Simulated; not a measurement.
## NaF (Villiaumite, Fm-3m): vibrational entropy S against temperature, fitted and tested on a withheld row

System: NaF (Villiaumite, Fm-3m), 1 Na and 1 F in the cell. Cell as run: a = 3.273, b = 3.273, c = 3.273 Å, angles 60.0, 60.0, 60.0°, 2 atoms. From the study “NaF (Villiaumite, Fm-3m): from the cell to its phonons”.

Method: DFT PBEsol, scalar-relativistic, plane waves, PAW. Settings shared by all rows: cutoff 420 eV, 8×8×8 k-mesh, 4×4×4 q-mesh, fixed occupations. Without the field, the optical modes at Γ form one degenerate level at 239 cm⁻¹. With the macroscopic field of the longitudinal modes the top of the zone-centre spectrum lies at 400 cm⁻¹, against 239 cm⁻¹ without it. These are harmonic frequencies at zero temperature: anharmonic shifts, linewidths and thermal expansion are left out.

Harmonic thermodynamic functions per atom, from the density of states. Interpolated from a 4×4×4 q mesh.

Computed values, one withheld:

```csv
temperature (K),vibrational entropy S (J/mol-atom/K)
0,0.00
50,1.02
100,6.00
200,17.45
300,26.19
400,32.86
500,38.18
600,?
700,46.36
800,49.64
900,52.54
1000,55.15
```

Fit the rows given and predict the vibrational entropy S at temperature = 600 K.

**Law.** At high temperature the harmonic entropy is S = 3R [ln(T/θ₀) + 1] + b/T², with kθ₀ the geometric mean of ħω, so S − 3R ln T is a straight line in 1/T² (3R = 24.943 J/(mol K), T in K). Only rows from 300 K up are used. In symbols, S − 3R ln T = c0 + c1 (10⁴/T²), with vibrational entropy S in J/mol-atom/K.

**Fit.** Least squares on 7 rows: the means are 0.0388556 for 10⁴/T² and -116.848 for S − 3R ln T; the sums about the means are Sxx = 0.00819644 and Sxy = 0.0873866. So c1 = Sxy/Sxx = 10.6615 and c0 = -116.848 − c1 × 0.0388556 = -117.262.

```
temperature (K)    10⁴/T²  S − 3R ln T  computed     fit  computed − fit
            300   0.11111    -116.0817     26.19  26.194          -0.004
            400    0.0625    -116.5875     32.86  32.852           0.008
            500      0.04    -116.8335     38.18  38.178           0.002
            700  0.020408    -117.0462     46.36  46.362          -0.002
            800  0.015625    -117.0969     49.64  49.642          -0.002
            900  0.012346    -117.1349     52.54  52.544          -0.004
           1000      0.01    -117.1529     55.15  55.148           0.002
```

The intercept is 3R (1 − ln θ₀), so θ₀ = exp(1 − c0/3R) = 299 K, or 208 cm⁻¹.

**Prediction.** At temperature = 600 K, 10⁴/T² = 0.027778, the fit gives S − 3R ln T = -116.9658, so the law predicts 42.595 J/mol-atom/K. The computed value is 42.60 J/mol-atom/K, within one unit of its last digit of the prediction. The row lies between fitted rows, so this is an interpolation.

The run (DFPT phonons, PBEsol, NaF, 2 atoms, k-mesh 8×8×8, cutoff 420 eV, q-mesh 4×4×4) took 33 s on 4 threads of Arm Neoverse V1, shared host.

[Logs are printed without paths, hosts, clocks, repeated set-up lines and the standing remarks that a program may print on its own settings, such as how far it seeks lower states.]

[Hosts, paths, dates, database ids (printed as entryN), source tags and the programs' standing remarks are cut or masked in the printed files.]
